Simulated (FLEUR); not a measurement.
Computed results, one entry a study.

```xyz
4
Lattice="0.000 2.885 2.885 2.885 0.000 2.885 5.771 5.771 0.000" Properties=species:S:1:pos:R:3 pbc="T T T" subject="Collinear magnetic orders of GdSe with FLEUR" method="PBE with U = 6.7 eV, J = 0.7 eV on Gd f; all-electron FLAPW, Dirac cores, scalar-relativistic bands (and 1 further level or step)" program="FLEUR MaX-R8.1" settings_of_one_run="kmax 3.6 1/bohr, gmax 10.8 1/bohr, muffin tin radii Gd: 2.66, Se: 2.66 bohr, lmax Gd: [10, 8], Se: [10, 8], hist occupations, smearing width 0.05 eV, mixer Anderson, mixing 0.05, max iterations 130, stop 0.0001 me/bohr³, collinear spin, 6×6×3 k-mesh, double counting FLL, mesh matched on, seeded occupations whole cubic f orbitals, Hund's first rule, starting moments 7 -7 0 0 μB" cost="5 runs, 6.7 min in all on 4 MPI ranks of Intel Xeon Platinum 8488C (Sapphire Rapids), shared host (the runs of this entry)" notes="Only 3 starts were tried; other patterns of signs, canted and longer-period orders were not." lowest_state_found="antiferromagnetic (initial antiferro q=(0,0,1/2) +-)" largest_site_spin_moment="7.22 μB" next_finished_state="antiferromagnetic, 30.5 meV a seeded atom higher" orbital_moment_on_the_atom_of_largest_spin_along_its_spin_spin_orbit_run="-0.0188 μB" spin_plus_orbital_moment="Gd 7.19 μB"
Gd    0.000    0.000    0.000
Gd    2.885    2.885    0.000
Se    2.885    2.885    2.885
Se    5.771    5.771    2.885
```

[Logs and program files are shortened in this print: banners, set-up blocks, solver, clock and traceback lines can be left out without a mark of their own.]

[Logs are printed without paths, hosts, clocks, repeated set-up lines and the standing remarks that a program may print on its own settings, such as how far it seeks lower states.]

[Hosts, paths, dates, database ids (printed as entryN), source tags and the programs' standing remarks are cut or masked in the printed files.]

[Where a cell is said to come from a database of computed structures, the database is the Materials Project.]
